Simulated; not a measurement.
# HfS2 (P-3m1): modes against biaxial strain in the (0001) plane, that of a and b

Wanted: the shifts of the zone-centre modes of HfS2 (P-3m1) with strain.

Method: DFT PBE+D3(BJ), scalar-relativistic, plane waves, PAW; PAW set soft_1.

## Step 1: The structure

It takes space group P-3m1 (No. 164, trigonal). Conventional cell: a = 3.640 Å, b = 3.640 Å, c = 6.056 Å, α = 90.00°, β = 90.00°, γ = 120.00°. Nearest to S lie 3 Hf at 2.54 Å. Hf has 6 S at 2.54 Å nearest. Farther neighbours and most contacts between anions are not listed.

## Step 2: Bringing the structure to rest

Harmonic phonons are second derivatives at a point where the forces vanish, and they are wanted at zero stress, so atoms and cell are relaxed first.

The input, input.yaml:

```yaml
crystal:
  lattice:
    - [3.63966418, 0.0, 0.0]
    - [-1.81983209, 3.1520416411, 0.0]
    - [0.0, 0.0, 6.05556247]
  atoms:
    - { symbol: S, position: [0.66666667, 0.33333333, 0.76395205] }
    - { symbol: S, position: [0.33333333, 0.66666667, 0.23604795] }
    - { symbol: Hf, position: [0.0, 0.0, 0.0] }
kpoints:
  mp_grid: { grid: [9, 9, 6] }
hamiltonian:
  xc: pbe
  dispersion: d3bj
  pseudopotentials: { kind: paw, paw: { folder: soft_1 } }
scf:
  occupations: { method: gaussian, width: 0.02 }
output:
  forces: true
  stress: true
  eigenvalues: true
relax:
  adjacent_minimum: "off"
  f_tol: 0.005
  max_steps: 80
  cell: { stress_tol: 0.05 }
```

Command:

```sh
dft run input.yaml --threads 4 --pin off --max-ram 10240MiB --backend cpu --events-out ev --progress --plain --runs-dir out
```

Numbers of over 12 decimals in the logs are rounded to 6 here.

Output:

```text
Engine: dft, aarch64-unknown-linux-gnu
Pseudopotentials: kind: paw
Pseudopotential: S, paw, valence charge 6, recommended cutoff 420 eV (normal), soft_1/S.paw
Pseudopotential: Hf, paw, valence charge 26, recommended cutoff 420 eV (normal), soft_1/Hf.paw
Functional definition: PBE
  parameter kappa = 0.804
  parameter beta = 0.066725
  exchange = pbe_x(kappa = kappa, mu = beta*pi^2/3)
  correlation = pbe_c(beta = beta)
Crystal: 3 atoms, lattice volume = 69.472 Å³
Basis set: ecut = 420 eV, 1317 PW (Γ), exchange–correlation on 50×50×90 points (8 copies of the dense FFT grid, shifted against one another)
Bands: 23, of which v1, the nominal top of the filled ones, is band 19 counted from 1 (18 counted from 0)
Symmetry: 12 space group operations
Space group: P-3m1 (ITA 164), of the structure as read, at distance tolerance 4.1e-5 Å
k-points: 62 of 486
Non-local potential: S, projectors of the file, l = 0: 2, l = 1: 2, l = 2: 1
Non-local potential: Hf, projectors of the file, l = 0: 3, l = 1: 2, l = 2: 2, l = 3: 3
PAW form: soft (Blöchl's): semilocal exchange-correlation on the pseudo side does not see the compensation charge
PAW one-centre angular grid: S, 110 points (default); XC on 64 Gauss nodes
PAW one-centre angular grid: Hf, 590 points (default); XC on 64 Gauss nodes
Initial density: superposition of atomic densities (chi_scale 0.1, normalization cell, long waves kept (reshape's long-wave potential 0.09 eV rms))
Initial wavefunctions: pseudopotential atomic-orbital guess
Functional: x = pbe(κ = 0.804, μ = 0.219515), c = pbe(β = 0.066725)
SCF iter   1: F=—  HF=-17533.436944 eV  |F-HF|=—  |Δ(HF+E_count)|=         —  Δρ=5.77e-2  dr2=6.59e0  ethr=3.10e-3  ⟨swp⟩=6.3  Hψ=6768  notcnv=0
preconditioner: auto → Resta (q_TF=auto, 2.467 Å⁻¹)  ε∞=4.9  [insulator: Δε(μ)=0.683 eV  Ē_g=12.367 eV  σ=0.020 eV  W_gap=1.00  n_scr=22 (ndim 8)  ℏωp=24.4 eV  f_vac=0.057  D(μ)=0.00/eV (n_scr^D=0)  ε∞_Penn≈4.9]
SCF iter   2: F=—  HF=-17532.162365 eV  |F-HF|=—  |Δ(HF+E_count)|=    1.27e0  Δρ=2.33e-2  dr2=6.24e-1  ethr=3.10e-3  ⟨swp⟩=3.2  Hψ=3437  notcnv=0
SCF iter   3: F=—  HF=-17531.998888 eV  |F-HF|=—  |Δ(HF+E_count)|=   1.63e-1  Δρ=1.14e-2  dr2=1.30e-1  ethr=1.64e-3  ⟨swp⟩=2.0  Hψ=2601  notcnv=0
SCF iter   4: F=—  HF=-17531.974365 eV  |F-HF|=—  |Δ(HF+E_count)|=   2.45e-2  Δρ=5.39e-3  dr2=2.11e-2  ethr=3.41e-4  ⟨swp⟩=2.7  Hψ=2904  notcnv=0
SCF iter   5: F=—  HF=-17531.976034 eV  |F-HF|=—  |Δ(HF+E_count)|=   1.67e-3  Δρ=1.81e-3  dr2=2.73e-3  ethr=5.56e-5  ⟨swp⟩=2.0  Hψ=2586  notcnv=0
SCF iter   6: F=—  HF=-17531.977728 eV  |F-HF|=—  |Δ(HF+E_count)|=   1.69e-3  Δρ=4.56e-4  dr2=1.97e-4  ethr=7.18e-6  ⟨swp⟩=2.0  Hψ=2603  notcnv=0
SCF iter   7: F=—  HF=-17531.978086 eV  |F-HF|=—  |Δ(HF+E_count)|=   3.57e-4  Δρ=1.19e-4  dr2=1.97e-5  ethr=5.18e-7  ⟨swp⟩=2.0  Hψ=2669  notcnv=0
SCF iter   8: F=—  HF=-17531.978123 eV  |F-HF|=—  |Δ(HF+E_count)|=   3.70e-5  Δρ=2.99e-5  dr2=6.97e-7  ethr=5.18e-8  ⟨swp⟩=2.1  Hψ=2367  notcnv=0
SCF iter   9: F=-17531.978125 eV  HF=-17531.978124 eV  |F-HF|=1.72e-7  |Δ(HF+E_count)|=   1.80e-6  Δρ=8.92e-6  dr2=7.57e-8  ethr=2.63e-10  ⟨swp⟩=8.5  Hψ=8146  notcnv=0
SCF 1 converged in 9 iterations: F = -17531.978125 eV  dr2 = 7.57e-8
  greatest PAW one-centre occupation: 0.999 electrons in one spin orbital (limit 2), on the Hf atom at site 2 (counted from 0), in its partial waves of l = 0
relax step   1: F+E_penalty+E_count = -17531.97812464 eV  Δ(F+E_penalty+E_count) = +0.000e0 eV  max|allowed force component| = 2.308e-1 eV/Å  Δτ_max = 0.0000 Å  P = -0.506 GPa  Ω = 69.472 Å³  (9 SCF iters, dr2 threshold 1.00e-7 eV, accepted)
Crystal: 3 atoms, lattice volume = 63.666 Å³
Basis set: ecut = 420 eV, 1237 PW (Γ), exchange–correlation on 50×50×90 points (8 copies of the dense FFT grid, shifted against one another)
Initial density: handed on by an earlier stage of this run
Initial wavefunctions: those handed on with the density
iter 1 solved again at ethr=5.22e-4 eV; its pass at ethr=3.10e-3 eV (dr2=1.98e-1 eV) is discarded
SCF iter   1: F=—  HF=-17532.015047 eV  |F-HF|=—  |Δ(HF+E_count)|=         —  Δρ=9.49e-3  dr2=2.04e-1  ethr=5.22e-4  ⟨swp⟩=1.1  Hψ=8814  notcnv=0
preconditioner: auto → Resta (q_TF=auto, 2.503 Å⁻¹)  ε∞=5.7  [insulator: Δε(μ)=0.576 eV  Ē_g=11.785 eV  σ=0.020 eV  W_gap=1.00  n_scr=22 (ndim 8)  ℏωp=25.5 eV  f_vac=0.026  D(μ)=0.00/eV (n_scr^D=0)  ε∞_Penn≈5.7]
SCF iter   2: F=—  HF=-17531.976034 eV  |F-HF|=—  |Δ(HF+E_count)|=   3.90e-2  Δρ=4.32e-3  dr2=2.34e-2  ethr=5.22e-4  ⟨swp⟩=2.7  Hψ=2080  notcnv=0
SCF iter   3: F=—  HF=-17531.970794 eV  |F-HF|=—  |Δ(HF+E_count)|=   5.24e-3  Δρ=1.75e-3  dr2=4.18e-3  ethr=6.17e-5  ⟨swp⟩=2.1  Hψ=2569  notcnv=0
SCF iter   4: F=—  HF=-17531.970134 eV  |F-HF|=—  |Δ(HF+E_count)|=   6.59e-4  Δρ=1.06e-3  dr2=8.77e-4  ethr=1.10e-5  ⟨swp⟩=2.0  Hψ=2829  notcnv=0
SCF iter   5: F=—  HF=-17531.970002 eV  |F-HF|=—  |Δ(HF+E_count)|=   1.32e-4  Δρ=4.17e-4  dr2=1.28e-4  ethr=2.31e-6  ⟨swp⟩=2.0  Hψ=2343  notcnv=0
SCF iter   6: F=—  HF=-17531.970098 eV  |F-HF|=—  |Δ(HF+E_count)|=   9.59e-5  Δρ=1.09e-4  dr2=7.27e-6  ethr=3.37e-7  ⟨swp⟩=2.0  Hψ=2192  notcnv=0
SCF iter   7: F=—  HF=-17531.970108 eV  |F-HF|=—  |Δ(HF+E_count)|=   1.08e-5  Δρ=1.84e-5  dr2=3.10e-7  ethr=1.91e-8  ⟨swp⟩=2.0  Hψ=2529  notcnv=0
SCF iter   8: F=-17531.970109 eV  HF=-17531.970109 eV  |F-HF|=4.32e-8  |Δ(HF+E_count)|=   5.69e-7  Δρ=5.88e-6  dr2=3.31e-8  ethr=7.89e-10  ⟨swp⟩=6.7  Hψ=7184  notcnv=0
SCF 2 converged in 8 iterations: F = -17531.970109 eV  dr2 = 3.31e-8
relax step   2: F+E_penalty+E_count = -17531.97010902 eV  Δ(F+E_penalty+E_count) = +8.016e-3 eV  max|allowed force component| = 4.973e-1 eV/Å  Δτ_max = 0.1477 Å  P = -0.525 GPa  Ω = 63.666 Å³  energy of the carried Pulay correction = +1.219e-3 eV  (8 SCF iters, dr2 threshold 3.00e-7 eV, rejected (line search))
Crystal: 3 atoms, lattice volume = 67.248 Å³
Basis set: ecut = 420 eV, 1303 PW (Γ), exchange–correlation on 50×50×90 points (8 copies of the dense FFT grid, shifted against one another)
iter 1 solved again at ethr=1.98e-4 eV; its pass at ethr=3.10e-3 eV (dr2=7.51e-2 eV) is discarded
SCF iter   1: F=—  HF=-17532.017686 eV  |F-HF|=—  |Δ(HF+E_count)|=         —  Δρ=5.83e-3  dr2=7.95e-2  ethr=1.98e-4  ⟨swp⟩=1.6  Hψ=8899  notcnv=0
preconditioner: auto → Resta (q_TF=auto, 2.481 Å⁻¹)  ε∞=5.5  [insulator: Δε(μ)=1.135 eV  Ē_g=11.723 eV  σ=0.020 eV  W_gap=1.00  n_scr=22 (ndim 8)  ℏωp=24.8 eV  f_vac=0.090  D(μ)=0.00/eV (n_scr^D=0)  ε∞_Penn≈5.5]
SCF iter   2: F=—  HF=-17532.001789 eV  |F-HF|=—  |Δ(HF+E_count)|=   1.59e-2  Δρ=2.82e-3  dr2=1.19e-2  ethr=1.98e-4  ⟨swp⟩=2.5  Hψ=2048  notcnv=0
[...]
SCF iter   8: F=—  HF=-17531.999018 eV  |F-HF|=—  |Δ(HF+E_count)|=   3.24e-7  Δρ=3.83e-6  dr2=1.53e-8  ethr=3.68e-10  ⟨swp⟩=2.3  Hψ=2561  notcnv=0
SCF iter   9: F=—  HF=-17531.999018 eV  |F-HF|=—  |Δ(HF+E_count)|=   3.74e-8  Δρ=1.14e-6  dr2=1.42e-9  ethr=4.02e-11  ⟨swp⟩=2.0  Hψ=2507  notcnv=0
SCF iter  10: F=—  HF=-17531.999018 eV  |F-HF|=—  |Δ(HF+E_count)|=   3.83e-9  Δρ=3.05e-7  dr2=9.36e-11  ethr=3.73e-12  ⟨swp⟩=2.4  Hψ=2477  notcnv=0
SCF iter  11: F=-17531.999018 eV  HF=-17531.999018 eV  |F-HF|=0.00e0  |Δ(HF+E_count)|=  2.11e-10  Δρ=5.57e-8  dr2=3.30e-12  ethr=1.00e-12  ⟨swp⟩=7.5  Hψ=7803  notcnv=0
the search or the solves at the SCF's close seem to have found levels that the self-consistency loop had missed (the run counts 1). By its estimate they hold under 1e-12 electrons; where the run keeps them, the occupations were computed again with them
SCF 3 converged in 11 iterations: F = -17531.999018 eV  dr2 = 3.30e-12
relax step   3: F+E_penalty+E_count = -17531.99901768 eV  Δ(F+E_penalty+E_count) = -2.089e-2 eV  max|allowed force component| = 3.848e-2 eV/Å  Δτ_max = 0.0520 Å  P = -0.484 GPa  Ω = 67.248 Å³  energy of the carried Pulay correction = +4.548e-4 eV  (11 SCF iters, accepted)
[...]
relax step   4: F+E_penalty+E_count = -17532.00677738 eV  Δ(F+E_penalty+E_count) = -7.760e-3 eV  max|allowed force component| = 2.301e-2 eV/Å  Δτ_max = 0.0441 Å  P = -0.040 GPa  Ω = 65.146 Å³  energy of the carried Pulay correction = +8.986e-4 eV  (7 SCF iters, dr2 threshold 3.00e-7 eV, accepted)
[...]
relax step   5: F+E_penalty+E_count = -17532.00715063 eV  Δ(F+E_penalty+E_count) = -3.733e-4 eV  max|allowed force component| = 4.462e-3 eV/Å  Δτ_max = 0.0017 Å  P = -0.080 GPa  Ω = 65.076 Å³  energy of the carried Pulay correction = +9.135e-4 eV  (5 SCF iters, dr2 threshold 2.98e-7 eV, accepted)
[...]
relax step   6: F+E_penalty+E_count = -17532.00714510 eV  Δ(F+E_penalty+E_count) = +5.531e-6 eV  max|allowed force component| = 2.363e-2 eV/Å  Δτ_max = 0.0001 Å  P = +0.159 GPa  Ω = 64.927 Å³  energy of the carried Pulay correction = +9.456e-4 eV  (6 SCF iters, dr2 threshold 1.94e-8 eV, rejected (line search))
[...]
relax step   7: F+E_penalty+E_count = -17532.00718245 eV  Δ(F+E_penalty+E_count) = -3.182e-5 eV  max|allowed force component| = 4.887e-4 eV/Å  Δτ_max = 0.0007 Å  P = -0.010 GPa  Ω = 65.006 Å³  energy of the carried Pulay correction = +9.285e-4 eV  (8 SCF iters, accepted)
Basis set: ecut = 420 eV, 1243 PW (Γ), exchange–correlation on 50×50×80 points (8 copies of the dense FFT grid, shifted against one another)
Initial wavefunctions: pseudopotential atomic-orbital guess (no wavefunctions were taken with the density)
iter 1 solved again at ethr=1.01e-6 eV; its pass at ethr=3.10e-3 eV (dr2=3.83e-4 eV) is discarded
SCF iter   1: F=—  HF=-17532.006422 eV  |F-HF|=—  |Δ(HF+E_count)|=         —  Δρ=5.43e-5  dr2=2.89e-7  ethr=1.01e-6  ⟨swp⟩=3.5  Hψ=10892  notcnv=0
eigensolver tolerance schedule: the retry pair's looser diagonalisation over-reported the residual by 1321.90 of it (diagonalisation noise at 0.75 of the residual, at the tolerance the schedule requests for it); recorded, not acted on — ethr = c·dr2/N_el stays at c = 1.0e-1
preconditioner: auto → Resta (q_TF=auto, 2.495 Å⁻¹)  ε∞=5.6  [insulator: Δε(μ)=0.887 eV  Ē_g=11.758 eV  σ=0.020 eV  W_gap=1.00  n_scr=22 (ndim 8)  ℏωp=25.2 eV  f_vac=0.046  D(μ)=0.00/eV (n_scr^D=0)  ε∞_Penn≈5.6]
SCF iter   2: F=—  HF=-17532.006475 eV  |F-HF|=—  |Δ(HF+E_count)|=   5.23e-5  Δρ=4.37e-5  dr2=6.58e-7  ethr=7.61e-10  ⟨swp⟩=3.2  Hψ=3616  notcnv=0
SCF iter   3: F=—  HF=-17532.006475 eV  |F-HF|=—  |Δ(HF+E_count)|=   1.79e-8  Δρ=2.12e-5  dr2=9.07e-8  ethr=7.61e-10  ⟨swp⟩=2.0  Hψ=2557  notcnv=0
SCF iter   4: F=—  HF=-17532.006475 eV  |F-HF|=—  |Δ(HF+E_count)|=   8.77e-8  Δρ=6.42e-6  dr2=1.22e-8  ethr=2.39e-10  ⟨swp⟩=2.0  Hψ=2269  notcnv=0
SCF iter   5: F=—  HF=-17532.006475 eV  |F-HF|=—  |Δ(HF+E_count)|=   8.80e-9  Δρ=1.22e-6  dr2=3.15e-10  ethr=3.20e-11  ⟨swp⟩=2.0  Hψ=2478  notcnv=0
SCF iter   6: F=—  HF=-17532.006475 eV  |F-HF|=—  |Δ(HF+E_count)|=  7.24e-10  Δρ=3.92e-7  dr2=6.32e-11  ethr=1.00e-12  ⟨swp⟩=2.2  Hψ=2619  notcnv=0
SCF iter   7: F=-17532.006475 eV  HF=-17532.006475 eV  |F-HF|=3.64e-12  |Δ(HF+E_count)|=  7.28e-12  Δρ=1.06e-7  dr2=6.87e-12  ethr=1.00e-12  ⟨swp⟩=7.0  Hψ=7469  notcnv=0
SCF 8 converged in 7 iterations: F = -17532.006475 eV  dr2 = 6.87e-12
relax step   8: F+E_penalty+E_count = -17532.00647466 eV  Δ(F+E_penalty+E_count) = +7.078e-4 eV  max|allowed force component| = 9.804e-4 eV/Å  Δτ_max = 0.0000 Å  P = -0.018 GPa  Ω = 65.006 Å³  stress off target by 2.17e-2 GPa  SCF on the basis re-selected at this cell (its energy is not comparable with the rows above)  (7 SCF iters)
basis re-selected at this cell: Δ(F+E_penalty+E_count) = +7.078e-4 eV, ΔP = -0.008 GPa vs the last step (what re-selecting the basis moved, of the pressure what is left beyond the Pulay correction that the steps carried, after the strain that the cell walked since its last selection, with what the two solves' SCF thresholds leave and, on support functions, any second-order correction that the steps lacked; it is no measure of the basis error at this ecutwfc). The dense FFT grid was sized anew with the basis: this SCF ran on 25×25×40 points, the steps before it on 25×25×45, so part of this shift can come from that change (see relax.cell in the input reference). [rest of the remark cut]
SCF converged after 7 iterations
Free energy (F): -17532.006475 eV
Harris-Foulkes:  -17532.006475 eV  (|F-HF|=3.64e-12)
Internal energy: -17532.006475 eV  (E = F + TS)
E sigma→0 (E₀):  -17532.006475 eV
Fermi energy:    9.491177 eV
--- Per-component energies (eV) ---
  E_band       = -214.016150
  E_kinetic    = 617.047717
  E_local      = -9293.446646  (includes V_loc(G=0)·N_el)
  E_nonlocal   = 130.110112
  E_hartree    = 4415.686797
  E_xc         = -444.268882
  E_vxc        = -420.077336  (∫ρ·V_xc dr)
  E_paw        = -8914.901037  (= ΣΔE_a)
  E_vpaw       = -79.023688  (= ΣTr[D̂ρ^β])
  E_aug_tail   = 0.000080  (compensation charges beyond the density's cutoff)
  E_ewald      = -4041.213002
  E_disp       = -1.021616  (pairwise vdW)
  E_smearing   = -0.000000  (= −TS)
  E_closure    = 0.000000  (closes the sum)
  Σ components = -17532.006475   (vs F -17532.006475, Δ=0.00e0)
--- Forces (eV/Å), atoms counted from 1 ---
  atom   1  S     -0.00000000    -0.00000000    -0.00098039
  atom   2  S     -0.00000000     0.00000000     0.00098039
  atom   3  Hf    -0.00000000     0.00000000     0.00000000
  max |Σ_I F_I| component: 1.85e-17 eV/Å
--- Stress (GPa, compression-positive) ---
       -0.015811       0.000000       0.000000
        0.000000      -0.015811      -0.000000
        0.000000      -0.000000      -0.021719
  P = ⅓ Tr σ = -0.0178 GPa (-0.178 kbar)
--- Band table (eV; the first three rows and the last of 62) ---
  k-point 0: bands = [... 15 lower, 6.1431, 8.8734, 8.8734, 9.0483, 10.9012, 10.9012, 11.4545, 14.2106]
  k-point 1: bands = [... 15 lower, 6.1564, 8.5455, 8.8278, 8.8278, 10.8873, 10.8873, 11.5921, 14.3353]
  k-point 2: bands = [... 15 lower, 6.1839, 7.5685, 8.7386, 8.7386, 10.8591, 10.8591, 11.7255, 14.6052]
  k-point 61: bands = [... 15 lower, 5.1992, 6.5851, 7.0874, 7.0874, 11.7548, 12.2028, 12.2028, 15.2754]
--- Relaxed structure (7 steps of the walk, 5 accepted, 1 SCFs on fresh bases) ---
  F+E_penalty+E_count = -17532.00647466 eV   max|allowed force component| = 9.804e-4 eV/Å   (the final SCF, on the basis selected at the relaxed cell)
  cell:  # Å, volume = 65.0064 Å³
    - [3.606457, 0, -1.510918106700739e-17]
    - [-1.803228, 3.123283, 7.554590533503692e-18]
    - [-2.513819553048891e-17, 0, 5.771175]
  atoms:
    - { symbol: S, position: [0.666667, 0.333333, 0.747681] }
    - { symbol: S, position: [0.333333, 0.666667, 0.252319] }
    - { symbol: Hf, position: [0, 0, 3.8195702646854915e-19] }
```

Wall time 12 s (4 threads of Arm Neoverse V2, shared host); peak memory 0.43 GiB; 44 s of CPU time.

Relaxation path:

| step | energy less that of the first step (eV) | largest force component (eV/Å) | pressure (GPa) | volume (Å³) |
| --- | --- | --- | --- | --- |
| 1 | 0.0000 | 0.2308 | -0.51 | 69.47 |
| 2 | 0.0080 | 0.4973 | -0.52 | 63.67 |
| 3 | -0.0209 | 0.0385 | -0.48 | 67.25 |
| 4 | -0.0287 | 0.0230 | -0.04 | 65.15 |
| 5 | -0.0290 | 0.0045 | -0.08 | 65.08 |
| 6 | -0.0290 | 0.0236 | 0.16 | 64.93 |
| 7 | -0.0291 | 0.0005 | -0.01 | 65.01 |
| 8* | -0.0283 | 0.0010 | -0.02 | 65.01 |

Relaxation steps marked * repeat the geometry before them on a plane-wave basis chosen anew for their cell, so energy and pressure can jump there. Relaxation steps 2, 6 were tried and not accepted.

The run keeps the 12 symmetry operations that it works with, so distortions that break them were not tested.

| conventional cell, symmetrised | before | after | change |
| --- | --- | --- | --- |
| a (Å) | 3.640 | 3.606 | -0.9 % |
| b (Å) | 3.640 | 3.606 | -0.9 % |
| c (Å) | 6.056 | 5.771 | -4.7 % |
| volume (Å³/atom) | 23.16 | 21.67 | -6.4 % |

The atoms that moved most (Å, as changes of fractional coordinates times the final cell):

| atom | dx | dy | dz | length |
| --- | --- | --- | --- | --- |
| S2 | 0.000 | 0.000 | 0.094 | 0.094 |
| S1 | 0.000 | 0.000 | -0.094 | 0.094 |

The relaxed structure:

```cif
data_structure
_symmetry_space_group_name_H-M 'P 1'
_symmetry_Int_Tables_number 1
_cell_length_a 3.6065
_cell_length_b 3.6065
_cell_length_c 5.7712
_cell_angle_alpha 90.000
_cell_angle_beta 90.000
_cell_angle_gamma 120.000
_cell_volume 65.01
loop_
_atom_site_label
_atom_site_type_symbol
_atom_site_fract_x
_atom_site_fract_y
_atom_site_fract_z
_atom_site_occupancy
S1 S 0.66667 0.33333 0.74768 1
S2 S 0.33333 0.66667 0.25232 1
Hf3 Hf 0.00000 0.00000 0.00000 1
```

Numbers from this step:

```yaml
pressure: -0.01778 GPa
gap_on_the_k_mesh: 0.8865 eV
volume_per_atom: 21.67 Å³
```

In this step the volume went from 23.16 to 21.67 Å³/atom.

## Step 3: Tight relaxation

A first tight relaxation and response on 9×9×6 k points, not shown, drew a warning on the mesh, so the tight relaxation is repeated on 12×12×8 points.

input.yaml, the sections that differ from step 2:

```yaml
crystal:
  lattice:
    - [3.6060426094, 0.0, 0.0]
    - [-1.8030213047, 3.1229245068, 0.0]
    - [0.0, 0.0, 5.7679269938]
  atoms:
    - { symbol: S, position: [0.6666666667, 0.3333333333, 0.747524235] }
    - { symbol: S, position: [0.3333333333, 0.6666666667, 0.252475765] }
    - { symbol: Hf, position: [0.0, 0.0, 0.0] }
kpoints:
  mp_grid: { grid: [12, 12, 8] }
scf:
  occupations: { method: fixed }
relax:
  adjacent_minimum: "off"
  f_tol: 0.001
  max_steps: 60
  cell: { stress_tol: 0.01 }
# hamiltonian, output: as in step 2
```

Output:

```text
[...]
Crystal: 3 atoms, lattice volume = 64.955 Å³
Basis set: ecut = 420 eV, 1243 PW (Γ), exchange–correlation on 50×50×80 points (8 copies of the dense FFT grid, shifted against one another)
Bands: 23, of which v1, the nominal top of the filled ones, is band 19 counted from 1 (18 counted from 0)
Symmetry: 12 space group operations
[...]
k-points: 131 of 1152
[...]
k-point 130: bands = [... 15 lower, 5.2139, 6.5956, 7.1013, 7.1013, 11.7722, 12.2165, 12.2165, 15.2941]
--- Relaxed structure (3 steps of the walk, 2 accepted, 1 SCFs on fresh bases) ---
[...]
cell:  # Å, volume = 64.9439 Å³
    - [3.605677, 0, 0]
    - [-1.802838, 3.122608, 0]
    - [0, 0.0, 5.768115]
  atoms:
    - { symbol: S, position: [0.666667, 0.333333, 0.747481] }
    - { symbol: S, position: [0.333333, 0.666667, 0.252519] }
    - { symbol: Hf, position: [0, 0, 0.0] }
[key lines of the parts left out:]
SCF converged after 10 iterations
Free energy (F): -17532.007286 eV
Fermi energy:    9.065483 eV
P = ⅓ Tr σ = 0.0002 GPa (0.002 kbar)
```

Elapsed: 10 s, on 4 threads; peak memory 0.47 GiB.

Little changed from the start: no atom moved by 0.005 Å and no cell edge by 0.1 %.

This step gave:

- pressure: 2.10e-4 GPa
- gap on the k-mesh: 0.8493 eV
- volume per atom: 21.65 Å³

The largest force component left is 0.064 meV/Å and the pressure is 0.000 GPa, within the tolerances set. The cell now holds 21.65 Å³/atom.

(Part 1 of 3 ends here.)

[Logs are printed without paths, hosts, clocks, repeated set-up lines and the standing remarks that a program may print on its own settings, such as how far it seeks lower states.]

[Hosts, paths, dates, database ids (printed as entryN), source tags and the programs' standing remarks are cut or masked in the printed files.]
